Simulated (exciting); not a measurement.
# Electron–core-hole interaction in the F K spectrum of CaF2 (Fluorite), part 2 of 2

Aim: the F K absorption edge of CaF2 (Fluorite) with the electron–hole interaction treated explicitly, and what each term of the kernel does. The measurement to meet: F K-edge XANES, fluorescence yield on CaF2 powder, reported in Investigation of per- and polyfluoroalkyl substances (PFAS) in soils and sewage sludges by fluorine K-edge XANES spectroscopy and combustion ion chromatography (pmc:8989862, 2021), with white line at 688 eV, first feature above at 691.3 eV and second feature above at 694.7 eV.

exciting sodium; X-ray absorption, core-level Bethe-Salpeter equation, exchange and statically screened direct term, Tamm-Dancoff, all-electron LAPW+lo PBE.

So far. Step 3 (A richer basis for the empty states): Against the first ground state the total energy moves by -13 meV an atom and the gap by -0.02 eV.

**4. Screening, kernels and BSE for F atom 2**

The absorber has 4 Ca at 2.37 Å (tetrahedral, site symmetry -43m).

Input file input.xml:

```
<input>
  <title>CaF2</title>
  <structure speciespath="." autormt="false" epslat="1.0e-5">
    <crystal>
      <basevect>0.0000000000 5.1608420454 5.1608420454</basevect>
      <basevect>5.1608420454 0.0000000000 5.1608420454</basevect>
      <basevect>5.1608420454 5.1608420454 0.0000000000</basevect>
    </crystal>
    <species speciesfile="Ca.xml" rmt="2.464">
      <atom coord="0.0000000000 0.0000000000 0.0000000000"/>
    </species>
    <species speciesfile="F.xml" rmt="1.871">
      <atom coord="0.7500000000 0.7500000000 0.7500000000"/>
      <atom coord="0.2500000000 0.2500000000 0.2500000000"/>
    </species>
  </structure>
  <groundstate do="skip" xctype="GGA_PBE" ngridk="5 5 5" rgkmax="7" gmaxvr="14" nempty="8" swidth="0.001" maxscl="100" epsengy="1e-5"/>
  <xs xstype="BSE" ngridk="3 3 3" ngridq="3 3 3" vkloff="0.097 0.273 0.493" rgkmax="7" nempty="24" gqmax="3" lmaxapwwf="5" lmaxemat="2" broad="0.01654" tevout="true">
    <energywindow intv="23.753 25.370" points="439"/>
    <screening screentype="full" nempty="43"/>
    <BSE xas="true" xasspecies="2" xasatom="1" xasedge="K" bsetype="singlet" nstlxas="1 20"/>
    <qpointset>
      <qpoint>0 0 0</qpoint>
    </qpointset>
    <plan>
      <doonly task="xsgeneigvec"/>
      <doonly task="writepmatxs"/>
      <doonly task="scrgeneigvec"/>
      <doonly task="scrwritepmat"/>
      <doonly task="screen"/>
      <doonly task="scrcoulint"/>
      <doonly task="exccoulint"/>
    </plan>
  </xs>
</input>
```

Input file input.xml for the last start (plan only):

```
  <plan>
    <doonly task="bse"/>
  </plan>
```

Started as:

```
> OMP_NUM_THREADS=1 exciting
> OMP_NUM_THREADS=1 exciting
```

Numbers of over 12 decimals in the logs are rounded to 6 here.

Output:

```text
| EXCITING SODIUM started for task xsgeneigvec ( 301)                          =
One-shot GS runs for BSE calculations
One-shot GS runs for k+qmt/2 grids
Info(xsgeneigvec): Generating eigenvectors for Q-point      1
Info(xsgeneigvec): Generation of eigenvectors finished
| EXCITING SODIUM started for task writepmatxs ( 320)                          =
Info(writepmatxs): Momentum matrix elements finished
| EXCITING SODIUM started for task scrgeneigvec ( 401)                         =
One-shot GS runs for BSE calculations
One-shot GS runs for k+qmt/2 grids
Info(xsgeneigvec): Generating eigenvectors for Q-point      1
Using screening GS parameters.
Info(xsgeneigvec): Generation of eigenvectors finished
| EXCITING SODIUM started for task scrwritepmat ( 420)                         =
Info(writepmatxs): Momentum matrix elements finished
Info(scrwritepmat): Momentum matrix elements for screening finished
| EXCITING SODIUM started for task screen ( 430)                               =
Info(screenlauncher): Calculating screening for unshifted q-grid.
Info(screenlauncher): Number of q points:       4
Info(screenlauncher): lowest (partially)  unoccupied state:     13
Info(screenlauncher): highest (partially) occupied state  :     12
Info(screenlauncher): number of occupied states considered:   12
Info(screenlauncher): number of unoccupied states considered:   44
Info(screenlauncher): Starting loop over q-points
Info(screenlauncher): Screening for unshifted q-grid finished
Info(screenlauncher): Screening finished
| EXCITING SODIUM started for task scrcoulint ( 440)                           =
Info(scrcoulintlauncher): Setting up screened Coulomb interaction matrix W.
Info(scrcoulintlauncher): Using momentum transfer vectors from list :   1 to  1
Info(scrcoulintlauncher): Calculating screened Coulomb interaction matrix W
Info(scrcoulintlauncher): Momentum transfer list index: iqmt=  1
Info(scrcoulintlauncher): Momentum transfer: vqmtl=   0.000   0.000   0.000
Info(scrcoulintlauncher): Calculating RR block of W
Info(scrcoulint): Inspecting occupations...
Info(setranges_modxs): Number of non-reduced k-points:       27
Info(setranges_modxs): Number of states considered:       37
Info(setranges_modxs): Number of (partially) occupied states:        2
Info(setranges_modxs): Highest (partially) occupied states:       12
Info(setranges_modxs): Number of (partially) unoccupied states:       25
Info(setranges_modxs): Lowest (partially) unoccupied states:       13
Info(scrcoulint): Selecting transitions...
Info(select_transitions): Inspecting transitions in the  band interval:
  lowest occupied state:   1
  highest occupied state:   2
  lowest unoccupied state:  13
  highest unoccupied state:  32
  Opening gap with a scissor of:      0.000/H      0.000/eV
Info(select_transitions): Number of participating transitions:    1080
Info(scrcoulint): Size of file SCCLI will be about     0.009012 GB
Info(scrcoulint): Using q-grid
Info(scrcoulint): Number of reduced q-points:      4
Info(scrcoulint): Number of non-reduced q-points:     27
Info(scrcoulint): Calculating W(G1,G2,qr) fourier coefficients
Info(scrcoulint): Calculating W matrix elements
Info(scrcoulintlauncher): Screened coulomb interaction finished for iqmt=   1
| EXCITING SODIUM started for task exccoulint ( 441)                           =
Info(exccoulintlauncher): Setting up exchange interaction matrix V.
Info(exccoulintlauncher): Using momentum transfer vectors from list :   1 to  1
Info(exccoulintlauncher):Calculating exchange interaction matrix V
Info(exccoulintlauncher): Momentum transfer list index: iqmt=  1
Info(exccoulintlauncher): Momentum transfer: vqmtl=   0.000   0.000   0.000
Info(exccoulintlauncher): Calculating RR block of V
Info(exccoulint): Inspecting occupations...
Info(setranges_modxs): Number of non-reduced k-points:       27
Info(setranges_modxs): Number of states considered:       37
Info(setranges_modxs): Number of (partially) occupied states:        2
Info(setranges_modxs): Highest (partially) occupied states:       12
Info(setranges_modxs): Number of (partially) unoccupied states:       25
Info(setranges_modxs): Lowest (partially) unoccupied states:       13
Info(exccoulint): Selecting transitions...
Info(select_transitions): Inspecting transitions in the  band interval:
  lowest occupied state:   1
  highest occupied state:   2
  lowest unoccupied state:  13
  highest unoccupied state:  32
  Opening gap with a scissor of:      0.000/H      0.000/eV
Info(select_transitions): Number of participating transitions:    1080
Info(exccoulint): Size of file EXCLI will be about     0.009012 GB
Info(exccoulint): Generating plane wave matrix elements for momentum transfer iqmt=   1
  Timing (in seconds)	   :     415.092
Info(exccoulint): Generating V matrix elements
Info(exccoulint): Zeroing Coulomb potential at G+qmt index:  1
Info(exccoulintlauncher): Exchange interaction finished for iqmt=   1
| EXCITING SODIUM started for task bse ( 445)                                  =
Info(bselauncher): Init time:    1.256002
Info(bselauncher): Setting up and diagonalizing BSE Hamiltonian.
Info(bselauncher): Using momentum transfer vectors from list :   1 to  1
Info(bselauncher): Distributing qmt-points over   1 processes.
Info(bselauncher): BSE type: singlet
Info(bselauncher): Momentum transfer list index: iqmt=  1
Info(bselauncher): Momentum transfer: vqmtl=   0.000   0.000   0.000
Info(bse): Inspecting occupations...
Info(setranges_modxs): Number of non-reduced k-points:       27
Info(setranges_modxs): Number of states considered:       37
Info(setranges_modxs): Number of (partially) occupied states:        2
Info(setranges_modxs): Highest (partially) occupied states:       12
Info(setranges_modxs): Number of (partially) unoccupied states:       25
Info(setranges_modxs): Lowest (partially) unoccupied states:       13
Info(select_transitions): Inspecting transitions in the  band interval:
  lowest occupied state:   1
  highest occupied state:   2
  lowest unoccupied state:  13
  highest unoccupied state:  32
  Opening gap with a scissor of:      0.000/H      0.000/eV
Info(select_transitions): Number of participating transitions:    1080
Info(bse): Selecting transitions...
Info(bse):bsegap (eV):   658.885256
Info(bse): Assembling BSE matrix
  RR/RA blocks of global BSE-Hamiltonian:
  Size of the Hamiltonian:    1080
  Number of k-points:      27
  Distributing matrix to   1 processes
  Local matrix shape   1080 x  1080
Info(bse): max local RAM needed for BSE matrices ~     0.017381 GB
Info(setup_bse_block): Setting up RR part of hamiltonian
Info(setup_bse_block): Singlet spin state
Info(bse): Diagonalizing RR Hamiltonian (TDA)
Info(bse): Invoking Lapack routine ZHEEVR
      1080 eigen solutions found in the interval:
         i1=       1 i2=    1080
Info(bse): Writing excition energies and oscillator strengths to text file.
Info(makespectrum_dist): Making spectrum using formula for coupling with time reversed AR basis.
Info(makespectrum_dist): Using formalism for vanishing momentum transfer.
Info(writederived): Writing quantities derived from the macroscopic dielectric function.
Info(bselauncher): Spectrum finished for iqmt=  1
Info(bselauncher): All done for BSE type singlet
```

The job ended after 9.6 min (1 thread of Intel Xeon at 2.80GHz (Skylake/Cascade Lake), shared host).

Wall time by task: xsgeneigvec 5.5 s, writepmatxs 8.2 s, scrgeneigvec 4.9 s, scrwritepmat 4 s, screen 35 s, scrcoulint 90 s, exccoulint 7 min, bse 5.6 s.

The F K spectrum of F atom 2 (energy from the Kohn–Sham onset, core level to the lowest empty state found on the meshes used, 658.36 eV; the ground-state mesh sets it, and the shifted mesh has its lowest transition 0.53 eV above it; Im ε scaled to the maximum of the singlet run; cut below the end of the band set):

```csv
E (eV),Im ε
-5.5,0.02
-5.0,0.03
-4.5,0.03
-4.0,0.05
-3.5,0.07
-3.0,0.10
-2.5,0.20
-2.0,0.50
-1.5,1.00
-1.0,0.52
-0.5,0.42
0.0,0.69
0.5,0.84
1.0,0.45
1.5,0.30
2.0,0.24
2.5,0.22
3.0,0.22
3.5,0.24
4.0,0.25
4.5,0.35
5.0,0.45
5.5,0.33
6.0,0.29
6.5,0.27
7.0,0.24
7.5,0.26
8.0,0.34
8.5,0.29
9.0,0.20
9.5,0.17
10.0,0.18
10.5,0.18
11.0,0.15
11.5,0.17
12.0,0.19
12.5,0.22
13.0,0.21
13.5,0.17
14.0,0.18
14.5,0.18
15.0,0.19
15.5,0.16
16.0,0.17
16.5,0.16
17.0,0.13
17.5,0.12
18.0,0.11
18.5,0.11
19.0,0.09
19.5,0.07
20.0,0.06
20.5,0.07
21.0,0.06
21.5,0.05
22.0,0.06
```

Maxima (height): -1.5 eV (1.00), 0.3 eV (0.89), 4.9 eV (0.46), 8.0 eV (0.35), 10.3 eV (0.19), 12.6 eV (0.22) and 15.0 eV (0.19).

The Hamiltonian has 1080 rows. The lowest groups of eigenvalues and the brightest ones, on the scale above (the program counts from the shifted mesh's onset, 0.53 eV higher). Core spinors bring spin-forbidden partners, so dark means forbidden by spin or by symmetry, and the shifted mesh splits states that symmetry would keep together:

```csv
energy (eV),states within 10 meV,relative strength
-1.704,2,0.018
-1.557,1,dark
-1.544,3,0.49
-1.525,2,1.00
-0.701,4,3.9e-4
-0.672,2,0.0066
0.312,2,0.59
0.455,2,0.11
4.771,2,0.16
4.975,2,0.14
5.021,2,0.11
```

**5. Independent particles**

input.xml: that of step 4 with these lines changed.

```diff
@@ -20,3 +20,3 @@
     <screening screentype="full" nempty="43"/>
-    <BSE xas="true" xasspecies="2" xasatom="1" xasedge="K" bsetype="singlet" nstlxas="1 20"/>
+    <BSE xas="true" xasspecies="2" xasatom="1" xasedge="K" bsetype="IP" nstlxas="1 20"/>
     <qpointset>
@@ -25,9 +25,3 @@
     <plan>
-      <doonly task="xsgeneigvec"/>
-      <doonly task="writepmatxs"/>
-      <doonly task="scrgeneigvec"/>
-      <doonly task="scrwritepmat"/>
-      <doonly task="screen"/>
-      <doonly task="scrcoulint"/>
-      <doonly task="exccoulint"/>
+      <doonly task="bse"/>
     </plan>
```

Started as:

```
> OMP_NUM_THREADS=1 exciting
```

Output:

```text
| EXCITING SODIUM started for task bse ( 445)                                  =
Info(bselauncher): Init time:    1.550738
Info(bselauncher): Setting up and diagonalizing BSE Hamiltonian.
Info(bselauncher): Using momentum transfer vectors from list :   1 to  1
Info(bselauncher): Distributing qmt-points over   1 processes.
Info(bselauncher): BSE type: IP
Info(bselauncher): Momentum transfer list index: iqmt=  1
Info(bselauncher): Momentum transfer: vqmtl=   0.000   0.000   0.000
Info(bse): Inspecting occupations...
Info(setranges_modxs): Number of non-reduced k-points:       27
[...]
highest unoccupied state:  32
  Opening gap with a scissor of:      0.000/H      0.000/eV
Info(select_transitions): Number of participating transitions:    1080
Info(bse): Selecting transitions...
Info(bse):bsegap (eV):   658.885256
Info(bse): IP requested, nothing much to do
Info(bse): Writing excition energies and oscillator strengths to text file.
Info(makespectrum_dist): Making spectrum using formula for coupling with time reversed AR basis.
Info(makespectrum_dist): Using formalism for vanishing momentum transfer.
Info(writederived): Writing quantities derived from the macroscopic dielectric function.
Info(bselauncher): Spectrum finished for iqmt=  1
Info(bselauncher): All done for BSE type IP
```

Elapsed: 3 s, on 1 thread.

Maxima (height): 1.3 eV (0.33), 3.7 eV (0.60), 7.7 eV (0.34), 10.1 eV (0.46) and 18.1 eV (0.35); 3 lower ones aren't listed. The spectrum differs from the singlet run by 82 % r.m.s. Moving the earlier curve by +3.3 eV leaves 43 %. The highest maximum lies at 3.7 eV (0.60), against -1.5 eV (1.00).

**6. Exchange alone**

input.xml: that of step 5 with these lines changed.

```diff
@@ -20,3 +20,3 @@
     <screening screentype="full" nempty="43"/>
-    <BSE xas="true" xasspecies="2" xasatom="1" xasedge="K" bsetype="IP" nstlxas="1 20"/>
+    <BSE xas="true" xasspecies="2" xasatom="1" xasedge="K" bsetype="RPA" nstlxas="1 20"/>
     <qpointset>
```

Started as:

```
> OMP_NUM_THREADS=1 exciting
```

Output:

```text
| EXCITING SODIUM started for task bse ( 445)                                  =
Info(bselauncher): Init time:    1.448677
Info(bselauncher): Setting up and diagonalizing BSE Hamiltonian.
Info(bselauncher): Using momentum transfer vectors from list :   1 to  1
Info(bselauncher): Distributing qmt-points over   1 processes.
Info(bselauncher): BSE type: RPA
Info(bselauncher): Momentum transfer list index: iqmt=  1
Info(bselauncher): Momentum transfer: vqmtl=   0.000   0.000   0.000
Info(bse): Inspecting occupations...
Info(setranges_modxs): Number of non-reduced k-points:       27
[...]
Info(setup_bse_block): Setting up RR part of hamiltonian
Info(setup_bse_block): Using RPA approximation
Info(bse): Diagonalizing RR Hamiltonian (TDA)
Info(bse): Invoking Lapack routine ZHEEVR
      1080 eigen solutions found in the interval:
         i1=       1 i2=    1080
Info(bse): Writing excition energies and oscillator strengths to text file.
Info(makespectrum_dist): Making spectrum using formula for coupling with time reversed AR basis.
Info(makespectrum_dist): Using formalism for vanishing momentum transfer.
Info(writederived): Writing quantities derived from the macroscopic dielectric function.
Info(bselauncher): Spectrum finished for iqmt=  1
Info(bselauncher): All done for BSE type RPA
```

The job ended after 6 s (1 thread).

Maxima (height): 1.3 eV (0.32), 3.7 eV (0.60), 7.7 eV (0.34), 10.1 eV (0.46) and 18.1 eV (0.36); 3 lower ones aren't listed. The spectrum differs from the independent-particle run by 1 % r.m.s.

**7. Coarser mesh**

Changed against the first singlet run: k mesh from 3×3×3 to 2×2×2.

input.xml: that of step 6 with these lines changed.

```diff
@@ -17,6 +17,6 @@
   <groundstate do="skip" xctype="GGA_PBE" ngridk="5 5 5" rgkmax="7" gmaxvr="14" nempty="8" swidth="0.001" maxscl="100" epsengy="1e-5"/>
-  <xs xstype="BSE" ngridk="3 3 3" ngridq="3 3 3" vkloff="0.097 0.273 0.493" rgkmax="7" nempty="24" gqmax="3" lmaxapwwf="5" lmaxemat="2" broad="0.01654" tevout="true">
+  <xs xstype="BSE" ngridk="2 2 2" ngridq="2 2 2" vkloff="0.097 0.273 0.493" rgkmax="7" nempty="24" gqmax="3" lmaxapwwf="5" lmaxemat="2" broad="0.01654" tevout="true">
     <energywindow intv="23.753 25.370" points="439"/>
     <screening screentype="full" nempty="43"/>
-    <BSE xas="true" xasspecies="2" xasatom="1" xasedge="K" bsetype="RPA" nstlxas="1 20"/>
+    <BSE xas="true" xasspecies="2" xasatom="1" xasedge="K" bsetype="singlet" nstlxas="1 20"/>
     <qpointset>
@@ -25,3 +25,9 @@
     <plan>
-      <doonly task="bse"/>
+      <doonly task="xsgeneigvec"/>
+      <doonly task="writepmatxs"/>
+      <doonly task="scrgeneigvec"/>
+      <doonly task="scrwritepmat"/>
+      <doonly task="screen"/>
+      <doonly task="scrcoulint"/>
+      <doonly task="exccoulint"/>
     </plan>
```

Input file input.xml for the last start (plan only):

```
  <plan>
    <doonly task="bse"/>
  </plan>
```

Started as:

```
> OMP_NUM_THREADS=1 exciting
> OMP_NUM_THREADS=1 exciting
```

Output:

```text
| EXCITING SODIUM started for task xsgeneigvec ( 301)                          =
One-shot GS runs for BSE calculations
One-shot GS runs for k+qmt/2 grids
Info(xsgeneigvec): Generating eigenvectors for Q-point      1
Info(xsgeneigvec): Generation of eigenvectors finished
| EXCITING SODIUM started for task writepmatxs ( 320)                          =
Info(writepmatxs): Momentum matrix elements finished
| EXCITING SODIUM started for task scrgeneigvec ( 401)                         =
One-shot GS runs for BSE calculations
One-shot GS runs for k+qmt/2 grids
[...]
Info(setup_bse_block): Setting up RR part of hamiltonian
Info(setup_bse_block): Singlet spin state
Info(bse): Diagonalizing RR Hamiltonian (TDA)
Info(bse): Invoking Lapack routine ZHEEVR
       320 eigen solutions found in the interval:
         i1=       1 i2=     320
Info(bse): Writing excition energies and oscillator strengths to text file.
Info(makespectrum_dist): Making spectrum using formula for coupling with time reversed AR basis.
Info(makespectrum_dist): Using formalism for vanishing momentum transfer.
Info(writederived): Writing quantities derived from the macroscopic dielectric function.
Info(bselauncher): Spectrum finished for iqmt=  1
Info(bselauncher): All done for BSE type singlet
```

Elapsed: 2.7 min, on 1 thread.

These settings are cheaper. Against the singlet run the r.m.s. difference is 13 %. The highest maximum lies at -1.6 eV (0.95), against -1.5 eV (1.00). The first bright state moves from -1.54 to -1.76 eV. The lowest bare transition of this run lies at 1.05 eV, against 0.53. A coarse mesh samples few band energies, and it inflates the long-range part of the attraction.

```csv
E (eV),first run,this run
-5.0,0.03,0.03
-4.0,0.05,0.05
-3.0,0.10,0.11
-2.0,0.50,0.57
-1.0,0.52,0.49
0.0,0.69,0.68
1.0,0.45,0.44
2.0,0.24,0.20
3.0,0.22,0.23
4.0,0.25,0.29
5.0,0.45,0.38
6.0,0.29,0.27
7.0,0.24,0.36
8.0,0.34,0.28
9.0,0.20,0.20
10.0,0.18,0.16
11.0,0.15,0.17
12.0,0.19,0.22
13.0,0.21,0.18
14.0,0.18,0.20
15.0,0.19,0.18
16.0,0.17,0.15
17.0,0.13,0.18
18.0,0.11,0.10
19.0,0.09,0.05
20.0,0.06,0.08
21.0,0.06,0.06
22.0,0.06,0.07
```

**8. The levels of theory side by side**

```csv
level,curve passes 0.15 (eV),highest maximum (eV),its height
IP,0.7,3.7,0.60
RPA,0.7,3.7,0.60
singlet,-2.7,-1.5,1.00
```

```csv
E (eV),IP,RPA,singlet
-5.0,0.01,0.01,0.03
-4.0,0.01,0.01,0.05
-3.0,0.01,0.01,0.10
-2.0,0.02,0.02,0.50
-1.0,0.03,0.03,0.52
0.0,0.06,0.06,0.69
1.0,0.26,0.25,0.45
2.0,0.26,0.25,0.24
3.0,0.38,0.37,0.22
4.0,0.51,0.51,0.25
5.0,0.23,0.23,0.45
6.0,0.17,0.16,0.29
7.0,0.28,0.28,0.24
8.0,0.33,0.33,0.34
9.0,0.28,0.28,0.20
10.0,0.45,0.45,0.18
11.0,0.32,0.32,0.15
12.0,0.29,0.30,0.19
13.0,0.21,0.21,0.21
14.0,0.23,0.23,0.18
15.0,0.25,0.25,0.19
16.0,0.25,0.25,0.17
17.0,0.29,0.30,0.13
18.0,0.35,0.36,0.11
19.0,0.25,0.25,0.09
20.0,0.22,0.22,0.06
21.0,0.14,0.14,0.06
22.0,0.11,0.12,0.06
```

**9. Against the measurement**

The computed energies are raised by 31.1 eV, which puts the computed line on the measured white line. Each other feature is matched to a computed maximum within 0.8 eV or a fifth of its distance from that line, whichever is more; this matching is ours and leans towards agreement, and the line to align on was chosen with computed spectra in view. The paper's table may not list every feature of the spectrum.

```csv
feature,measured (eV),BSE (eV),its height,difference (eV)
white line,688,688.0,1.00,set
first feature above,691.3,none; nearest 689.8,,
second feature above,694.7,694.4,0.46,-0.3
```

**10. What came out**

- absorber and edge: F K, atom 2
- surroundings: 4 Ca at 2.37 Å (tetrahedral, site symmetry -43m)
- first bright state: -1.54 eV from the Kohn–Sham onset, on this mesh
- highest maximum: -1.5 eV
- cost of the BSE run: 9.6 min on 1 thread of Intel Xeon at 2.80GHz (Skylake/Cascade Lake), shared host

**Reading.** Against pmc:8989862, the one separation that can be compared is off by -0.3 eV; no computed maximum stands for the first feature above. Is a core exciton bound? Yes on this mesh: the first bright state (over 5 % of the brightest) lies at -1.54 eV from the Kohn–Sham onset and at -2.07 eV from the lowest bare transition of its own mesh; weaker or dark states reach down to -1.70 eV. Exchange alone changes the independent-particle spectrum by 1.5 % r.m.s. A mesh of 27 points doesn't converge binding energies, and fine structure above the first lines is partly noise of the mesh. The kernel cutoff is low for a compact core orbital, so the effect of exchange is a lower bound. The zero comes from the unshifted 5×5×5 ground-state mesh; it is exact only where the band minimum lies on that mesh. The Kohn–Sham onset, 658 eV, is no photon energy: the scale needs a rigid shift. Bands and screening come from semilocal DFT, whose small gap overscreens. Vibrations and energy-dependent lifetimes are left out. The structure is a published determination, not relaxed.

[Banner, clock and machine lines of the logs are left out without a mark of their own.]

[Logs are printed without paths, hosts, clocks, repeated set-up lines and the standing remarks that a program may print on its own settings, such as how far it seeks lower states.]

[Hosts, paths, dates, database ids (printed as entryN), source tags and the programs' standing remarks are cut or masked in the printed files.]
